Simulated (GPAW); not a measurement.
# MoSe2 (R3m): the Se K absorption edge, part 3 of 4

Aim: the dependence of the Se K near-edge features of MoSe2 (R3m) on volume.

GPAW 26.7.0; X-ray absorption from dipole matrix elements to empty bands, plane-wave PAW LDA.

So far. Step 4 (Spectrum with FCH, Se atom 2): The energy difference (zero at 12672 eV) isn't read as a photon energy: for so heavy an absorber the terms left out (the hole's spin, the functional's error) amount to tens of eV or more. Step 6 (Spectrum with FCH, Se atom 2): Against the first run the r.m.s. difference is 5 %. The highest intensity below 24 eV goes from 1.0 eV (1.94) to 1.2 eV (1.92).

## 7. Reference energy of the supercell

Level of this step: plane-wave PAW DFT, LDA, self-consistent field (GPAW).

The cell changes for the next run, so it gets a reference energy of its own.

The cell differs from the one that the last finished run ended in (a 5.586 → 5.644 Å, b 5.586 → 5.644 Å, c 6.600 → 6.670 Å).

File scf.py:

```python
import numpy as np
from ase import Atoms
from ase.parallel import parprint, paropen
from gpaw import GPAW, PW, FermiDirac, Mixer, MixerDif, setup_paths
from gpaw.test import gen
setup_paths.insert(0, '.')
gen('Se', name='nch1s', xcname='LDA', corehole=(1, 0, 0), write_xml=True)
from gpaw.mpi import world
world.barrier()

atoms = Atoms('Mo3Se6',
    cell=[[-4.88812061, -2.82215775, 0],
     [4.88812061, -2.82215775, 0],
     [1.62937354, 0.94071925, 6.39870261]],
    scaled_positions=[[0.3333, 0, 0.9999],
     [0.99996667, 0.33333333, 0.9999],
     [0.66663333, 0.66666667, 0.9999],
     [0.5833, 0, 0.7499],
     [0.24996667, 0.33333333, 0.7499],
     [0.91663333, 0.66666667, 0.7499],
     [0.74963333, 0, 0.2489],
     [0.4163, 0.33333333, 0.2489],
     [0.08296667, 0.66666667, 0.2489]],
    pbc=True)
atoms.calc = calc = GPAW(legacy_gpaw=True, mode=PW(430, force_complex_dtype=True), xc='LDA', setups={3: 'nch1s'},
    kpts={'size': (4, 4, 3), 'gamma': True}, occupations=FermiDirac(0.02),
    charge=0, mixer=Mixer(0.1, 5, 50), maxiter=150,
    convergence={'density': 0.0001, 'eigenstates': 1e-6}, txt='scf.txt')
energy = atoms.get_potential_energy() + calc.get_reference_energy()
ef = calc.get_fermi_level()
out = dict(energy=energy, fermi=ef, forces=atoms.get_forces().tolist())
parprint(f'all-electron energy {energy:.4f} eV, Fermi level {ef:.4f} eV')
ev = np.array([[calc.get_eigenvalues(k, s) for k in range(len(calc.get_ibz_k_points()))] for s in range(calc.get_number_of_spins())])
out['homo'], out['lumo'], out['counts'] = ev[ev < ef].max(), ev[ev > ef].min(), sorted(set((ev < ef).sum((0, 2)).tolist()))
out['filled'] = (ev[:, 0] < ef).sum(1).tolist()
import json
with paropen('out.json', 'w') as f:
    json.dump(out, f)
```

Run with:

```bash
> OMP_NUM_THREADS=1 mpirun -n 4 gpaw python scf.py
```

Numbers of over 12 decimals in the logs are rounded to 6 here.

Output:

```text
Input parameters:
  convergence: {density: 0.0001,
                eigenstates: 1e-06}
  kpts: {gamma: True,
         size: (4, 4, 3)}
  maxiter: 150
  mixer: {backend: pulay,
          beta: 0.1,
          method: separate,
          nmaxold: 5,
          weight: 50}
  mode: {ecut: 430.0,
         force_complex_dtype: True,
         name: pw}
  occupations: {fixmagmom: False,
                name: fermi-dirac,
[...]
4s(2) :    -0.642093     1.095786
*s    :     0.357907
4p(4) :    -0.244602     1.027373
*p    :     0.755398
*d    :     0.000000
--------------------------------

Diagonalizing with gridspacing h=0.050

state   all-electron     PAW
-------------------------------
4s:      -0.642093    -0.642657
4p:      -0.244602    -0.244988
*d:                    0.040490
*f:                    0.073581
-------------------------------
all-electron energy -726231.3352 eV, Fermi level 8.8833 eV
[key lines of the parts left out:]
Converged after 13 iterations.
Dipole moment: (0.038422, 0.022183, 0.059383) |e|*Ang
Free energy:    -68.854230
Fermi level: 8.88329
```

Elapsed: 24 s, on 4 MPI ranks of Arm Neoverse V2, shared host; peak memory 0.25 GiB.

Reference energy: -726231.335 eV with the cores included.

## 8. Spectrum with FCH, Se atom 2

Shorter bonds are expected to push antibonding states and scattering resonances up, and longer ones down; the cell is scaled to test that.

Changed against the first core-hole run: volume scale from 1 to 0.97.

File xas.py:

```python
import numpy as np
from ase import Atoms
from ase.parallel import parprint, paropen
from gpaw import GPAW, PW, FermiDirac, Mixer, MixerDif, setup_paths
from gpaw.test import gen
setup_paths.insert(0, '.')
gen('Se', name='fch1s', xcname='LDA', corehole=(1, 0, 1), write_xml=True)
from gpaw.mpi import world
world.barrier()

atoms = Atoms('Mo3Se6',
    cell=[[-4.88812061, -2.82215775, 0],
     [4.88812061, -2.82215775, 0],
     [1.62937354, 0.94071925, 6.39870261]],
    scaled_positions=[[0.3333, 0, 0.9999],
     [0.99996667, 0.33333333, 0.9999],
     [0.66663333, 0.66666667, 0.9999],
     [0.5833, 0, 0.7499],
     [0.24996667, 0.33333333, 0.7499],
     [0.91663333, 0.66666667, 0.7499],
     [0.74963333, 0, 0.2489],
     [0.4163, 0.33333333, 0.2489],
     [0.08296667, 0.66666667, 0.2489]],
    pbc=True)
atoms.calc = calc = GPAW(legacy_gpaw=True, mode=PW(430, force_complex_dtype=True), xc='LDA', setups={3: 'fch1s'},
    kpts={'size': (4, 4, 3), 'gamma': True}, occupations=FermiDirac(0.02),
    charge=0, mixer=Mixer(0.1, 5, 50), maxiter=150,
    convergence={'density': 0.0001, 'eigenstates': 1e-6}, txt='scf.txt')
energy = atoms.get_potential_energy() + calc.get_reference_energy()
ef = calc.get_fermi_level()
out = dict(energy=energy, fermi=ef, forces=atoms.get_forces().tolist())
parprint(f'all-electron energy {energy:.4f} eV, Fermi level {ef:.4f} eV')
ev = np.array([[calc.get_eigenvalues(k, s) for k in range(len(calc.get_ibz_k_points()))] for s in range(calc.get_number_of_spins())])
out['homo'], out['lumo'], out['counts'] = ev[ev < ef].max(), ev[ev > ef].min(), sorted(set((ev < ef).sum((0, 2)).tolist()))
out['filled'] = (ev[:, 0] < ef).sum(1).tolist()

from ase.units import Ha
from gpaw.xas import dipole_matrix_elements
nb = int(calc.get_number_of_electrons() / 2) + 123
top, nb = nb, nb + 8 + nb // 12
nscf = calc.fixed_density(kpts={'size': (5, 5, 4), 'gamma': True}, nbands=nb,
    convergence={'bands': top, 'eigenstates': 5e-3}, maxiter=60, txt='nscf.txt')
cell = atoms.cell.array
ops = [cell.T @ U.T @ np.linalg.inv(cell.T) for U in nscf.wfs.kd.symmetry.op_scc]
filled = [39]  # bands filled in the ground state, by spin
E = np.arange(-6, 34, 0.1)
fwhm = np.interp(E, [4, 25], [2.33, 3.5])
Y, X, zero, highest = 0, 0, 1e9, 1e9
for spin in range(nscf.get_number_of_spins()):
    wfs = nscf.wfs
    mine = wfs.bd.get_slice()  # this rank's bands
    A = dipole_matrix_elements(wfs.setups[3])
    eps = np.zeros((wfs.kd.nibzkpts, nb))
    d = np.zeros((3, A.shape[1], wfs.kd.nibzkpts, nb), complex)
    for kpt in wfs.kpt_u:
        if kpt.s == spin and 3 in kpt.P_ani:
            eps[kpt.k, mine] = kpt.eps_n * Ha
            d[:, :, kpt.k, mine] = (kpt.weight * wfs.nspins / 2) ** 0.5 * np.inner(A, kpt.P_ani[3])
    world.sum(eps)
    world.sum(d)
    T = np.einsum('amkn,bmkn->abkn', d, d.conj()).real
    T = sum(np.einsum('ai,ijkn,bj->abkn', R, T, R) for R in ops) / len(ops)
    empty = np.ones_like(eps, bool) & (np.arange(nb) >= filled[spin])
    zero, highest = min(zero, eps[empty].min()), min(highest, eps[:, top - 1].min())
    lines = [(eps, T, empty)] if spin == 0 else lines + [(eps, T, empty)]
for eps, T, empty in lines:
    f = np.einsum('aakn->akn', T).reshape(3, -1)
    x = eps.ravel() - zero
    w = np.interp(x, E, fwhm) / 2.35482
    g = np.exp(-0.5 * ((E[:, None] - x) / w) ** 2) / (w * (2 * np.pi) ** 0.5)
    Y = Y + (f * empty.ravel()) @ g.T
    X = X + (f * ~empty.ravel()) @ g.T
out.update(E=E.round(2).tolist(), xas=Y.tolist(), xes=X.tolist(), zero=zero, valid=highest - zero, nk=len(eps), nb=nb)
for i in range(0, len(E), 10):
    parprint(f'{E[i]:7.2f}', *(f'{v:10.3e}' for v in Y[:, i]))
import json
with paropen('out.json', 'w') as f:
    json.dump(out, f)
```

Run with:

```bash
> OMP_NUM_THREADS=1 mpirun -n 4 gpaw python xas.py
```

Output:

```text
Input parameters:
  convergence: {density: 0.0001,
                eigenstates: 1e-06}
  kpts: {gamma: True,
         size: (4, 4, 3)}
  maxiter: 150
  mixer: {backend: pulay,
          beta: 0.1,
          method: separate,
          nmaxold: 5,
          weight: 50}
  mode: {ecut: 430.0,
         force_complex_dtype: True,
         name: pw}
  occupations: {fixmagmom: False,
                name: fermi-dirac,
[...]
*p    :     0.350513
*d    :     0.000000
--------------------------------

Diagonalizing with gridspacing h=0.050

state   all-electron     PAW
-------------------------------
4s:      -1.105925    -1.106630
4p:      -0.649487    -0.650084
*d:                   -0.134651
*f:                   -0.017877
-------------------------------
all-electron energy -713568.9435 eV, Fermi level 8.8082 eV
[...]
32.00  8.289e-08  8.304e-08  9.206e-08
  33.00  8.258e-08  8.265e-08  9.043e-08
[key lines of the parts left out:]
Converged after 16 iterations.
Dipole moment: (0.011603, 0.006698, 0.193761) |e|*Ang
Free energy:    -87.645053
Fermi level: 8.80824
```

Elapsed: 2.4 min, on 4 MPI ranks; peak memory 0.5 GiB.

```
E (eV)  first run  this run
  -2.0       0.05      0.04
  -1.0       0.38      0.36
   0.0       1.29      1.25
   1.0       1.94      1.92
   2.0       1.58      1.60
   3.0       0.87      0.92
   4.0       0.36      0.40
   5.0       0.32      0.31
   6.0       0.58      0.54
   7.0       0.90      0.87
   8.0       1.12      1.10
   9.0       1.15      1.14
  10.0       1.13      1.11
  11.0       1.15      1.12
  12.0       1.17      1.15
  13.0       1.13      1.13
  14.0       1.03      1.05
  15.0       0.93      0.96
  16.0       0.86      0.88
  17.0       0.83      0.85
  18.0       0.87      0.87
  19.0       0.92      0.92
  20.0       0.91      0.93
  21.0       0.87      0.89
  22.0       0.85      0.85
  23.0       0.83      0.83
  24.0       0.82      0.82
  25.0       0.85      0.83
  26.0       0.90      0.87
  27.0       0.95      0.93
  28.0       0.99      0.96
  29.0       1.00      0.99
  30.0       1.00      1.00
  31.0       0.97      0.98
  32.0       0.95      0.95
```

Against the first run the r.m.s. difference is 2 %. The highest intensity below 24 eV goes from 1.0 eV (1.94) to 1.2 eV (1.93).

The photon energy of the zero moves by +0.06 eV.

## 9. Reference energy of the supercell

The cell changes for the next run, so it gets a reference energy of its own.

The cell differs from the one that the last finished run ended in (a 5.644 → 5.758 Å, b 5.644 → 5.758 Å, c 6.670 → 6.804 Å).

Edit scf.py of step 7 so:

```diff
@@ -11,5 +11,5 @@
 atoms = Atoms('Mo3Se6',
-    cell=[[-4.88812061, -2.82215775, 0],
-     [4.88812061, -2.82215775, 0],
-     [1.62937354, 0.94071925, 6.39870261]],
+    cell=[[-4.98689714, -2.8791864, 0],
+     [4.98689714, -2.8791864, 0],
+     [1.66229905, 0.9597288, 6.52800416]],
     scaled_positions=[[0.3333, 0, 0.9999],
```

Run with:

```bash
> OMP_NUM_THREADS=1 mpirun -n 4 gpaw python scf.py
```

Output:

```text
Input parameters:
  convergence: {density: 0.0001,
                eigenstates: 1e-06}
  kpts: {gamma: True,
         size: (4, 4, 3)}
  maxiter: 150
  mixer: {backend: pulay,
          beta: 0.1,
          method: separate,
          nmaxold: 5,
          weight: 50}
  mode: {ecut: 430.0,
         force_complex_dtype: True,
         name: pw}
  occupations: {fixmagmom: False,
                name: fermi-dirac,
[...]
4s(2) :    -0.642093     1.095786
*s    :     0.357907
4p(4) :    -0.244602     1.027373
*p    :     0.755398
*d    :     0.000000
--------------------------------

Diagonalizing with gridspacing h=0.050

state   all-electron     PAW
-------------------------------
4s:      -0.642093    -0.642657
4p:      -0.244602    -0.244988
*d:                    0.040490
*f:                    0.073581
-------------------------------
all-electron energy -726231.3456 eV, Fermi level 8.0170 eV
[key lines of the parts left out:]
Converged after 14 iterations.
Dipole moment: (0.040973, 0.023656, 0.064276) |e|*Ang
Free energy:    -68.864697
Fermi level: 8.01704
```

The job ended after 28 s (4 MPI ranks; peak memory 0.25 GiB).

Reference energy: -726231.346 eV with the cores included.

## 10. Spectrum with FCH, Se atom 2

Shorter bonds are expected to push antibonding states and scattering resonances up, and longer ones down; the cell is scaled to test that.

Changed against the first core-hole run: volume scale from 1 to 1.03.

Edit xas.py of step 8 so:

```diff
@@ -11,5 +11,5 @@
 atoms = Atoms('Mo3Se6',
-    cell=[[-4.88812061, -2.82215775, 0],
-     [4.88812061, -2.82215775, 0],
-     [1.62937354, 0.94071925, 6.39870261]],
+    cell=[[-4.98689714, -2.8791864, 0],
+     [4.98689714, -2.8791864, 0],
+     [1.66229905, 0.9597288, 6.52800416]],
     scaled_positions=[[0.3333, 0, 0.9999],
@@ -38,3 +38,3 @@
 from gpaw.xas import dipole_matrix_elements
-nb = int(calc.get_number_of_electrons() / 2) + 123
+nb = int(calc.get_number_of_electrons() / 2) + 129
 top, nb = nb, nb + 8 + nb // 12
```

Run with:

```bash
> OMP_NUM_THREADS=1 mpirun -n 4 gpaw python xas.py
```

Output:

```text
Input parameters:
  convergence: {density: 0.0001,
                eigenstates: 1e-06}
  kpts: {gamma: True,
         size: (4, 4, 3)}
  maxiter: 150
  mixer: {backend: pulay,
          beta: 0.1,
          method: separate,
          nmaxold: 5,
          weight: 50}
  mode: {ecut: 430.0,
         force_complex_dtype: True,
         name: pw}
  occupations: {fixmagmom: False,
                name: fermi-dirac,
[...]
*p    :     0.350513
*d    :     0.000000
--------------------------------

Diagonalizing with gridspacing h=0.050

state   all-electron     PAW
-------------------------------
4s:      -1.105925    -1.106630
4p:      -0.649487    -0.650084
*d:                   -0.134651
*f:                   -0.017877
-------------------------------
all-electron energy -713568.1969 eV, Fermi level 7.9269 eV
[...]
32.00  8.340e-08  8.348e-08  9.302e-08
  33.00  8.468e-08  8.469e-08  9.501e-08
[key lines of the parts left out:]
Converged after 17 iterations.
Dipole moment: (0.015034, 0.008680, 0.212086) |e|*Ang
Free energy:    -86.898519
Fermi level: 7.92688
```

Elapsed: 2.7 min, on 4 MPI ranks; peak memory 0.52 GiB.

```
E (eV)  first run  this run
  -2.0       0.05      0.05
  -1.0       0.38      0.40
   0.0       1.29      1.33
   1.0       1.94      1.95
   2.0       1.58      1.55
   3.0       0.87      0.81
   4.0       0.36      0.33
   5.0       0.32      0.35
   6.0       0.58      0.62
   7.0       0.90      0.93
   8.0       1.12      1.13
   9.0       1.15      1.16
  10.0       1.13      1.15
  11.0       1.15      1.18
  12.0       1.17      1.18
  13.0       1.13      1.12
  14.0       1.03      1.01
  15.0       0.93      0.91
  16.0       0.86      0.84
  17.0       0.83      0.83
  18.0       0.87      0.87
  19.0       0.92      0.91
  20.0       0.91      0.89
  21.0       0.87      0.86
  22.0       0.85      0.85
  23.0       0.83      0.83
  24.0       0.82      0.84
  25.0       0.85      0.87
  26.0       0.90      0.93
  27.0       0.95      0.98
  28.0       0.99      1.00
  29.0       1.00      1.01
  30.0       1.00      0.99
  31.0       0.97      0.96
  32.0       0.95      0.96
```

Against the first run the r.m.s. difference is 2 %. The highest intensity below 24 eV stays at 1.0 eV.

The photon energy of the zero moves by -0.06 eV.

## 11. Reference energy of the supercell

The cell changes for the next run, so it gets a reference energy of its own.

The cell differs from the one that the last finished run ended in (a 5.758 → 5.814 Å, b 5.758 → 5.814 Å, c 6.804 → 6.870 Å).

Edit scf.py of step 9 so:

```diff
@@ -11,5 +11,5 @@
 atoms = Atoms('Mo3Se6',
-    cell=[[-4.98689714, -2.8791864, 0],
-     [4.98689714, -2.8791864, 0],
-     [1.66229905, 0.9597288, 6.52800416]],
+    cell=[[-5.03485101, -2.90687259, 0],
+     [5.03485101, -2.90687259, 0],
+     [1.67828367, 0.96895753, 6.59077728]],
     scaled_positions=[[0.3333, 0, 0.9999],
```

Run with:

```bash
> OMP_NUM_THREADS=1 mpirun -n 4 gpaw python scf.py
```

Output:

```text
Input parameters:
  convergence: {density: 0.0001,
                eigenstates: 1e-06}
  kpts: {gamma: True,
         size: (4, 4, 3)}
  maxiter: 150
  mixer: {backend: pulay,
          beta: 0.1,
          method: separate,
          nmaxold: 5,
          weight: 50}
  mode: {ecut: 430.0,
         force_complex_dtype: True,
         name: pw}
  occupations: {fixmagmom: False,
                name: fermi-dirac,
[...]
4s(2) :    -0.642093     1.095786
*s    :     0.357907
4p(4) :    -0.244602     1.027373
*p    :     0.755398
*d    :     0.000000
--------------------------------

Diagonalizing with gridspacing h=0.050

state   all-electron     PAW
-------------------------------
4s:      -0.642093    -0.642657
4p:      -0.244602    -0.244988
*d:                    0.040490
*f:                    0.073581
-------------------------------
all-electron energy -726231.1652 eV, Fermi level 7.6299 eV
[key lines of the parts left out:]
Converged after 14 iterations.
Dipole moment: (0.042249, 0.024393, 0.066767) |e|*Ang
Free energy:    -68.684212
Fermi level: 7.62991
```

Elapsed: 29 s, on 4 MPI ranks; peak memory 0.25 GiB.

Reference energy: -726231.165 eV with the cores included.

(Continued in part 4 of 4.)

[Banner, clock and machine lines of the logs are left out without a mark of their own.]

[Logs are printed without paths, hosts, clocks, repeated set-up lines and the standing remarks that a program may print on its own settings, such as how far it seeks lower states.]

[Hosts, paths, dates, database ids (printed as entryN), source tags and the programs' standing remarks are cut or masked in the printed files.]

[Lists of maxima count a maximum above −3 eV only where it reaches 4 % of the highest in the window and stands out from its surroundings by 2 % of it (1.5 % where it reaches 55 %); shoulders and weaker maxima are passed over, and of the rest the first, up to two pre-edge ones and the few strongest are named.]
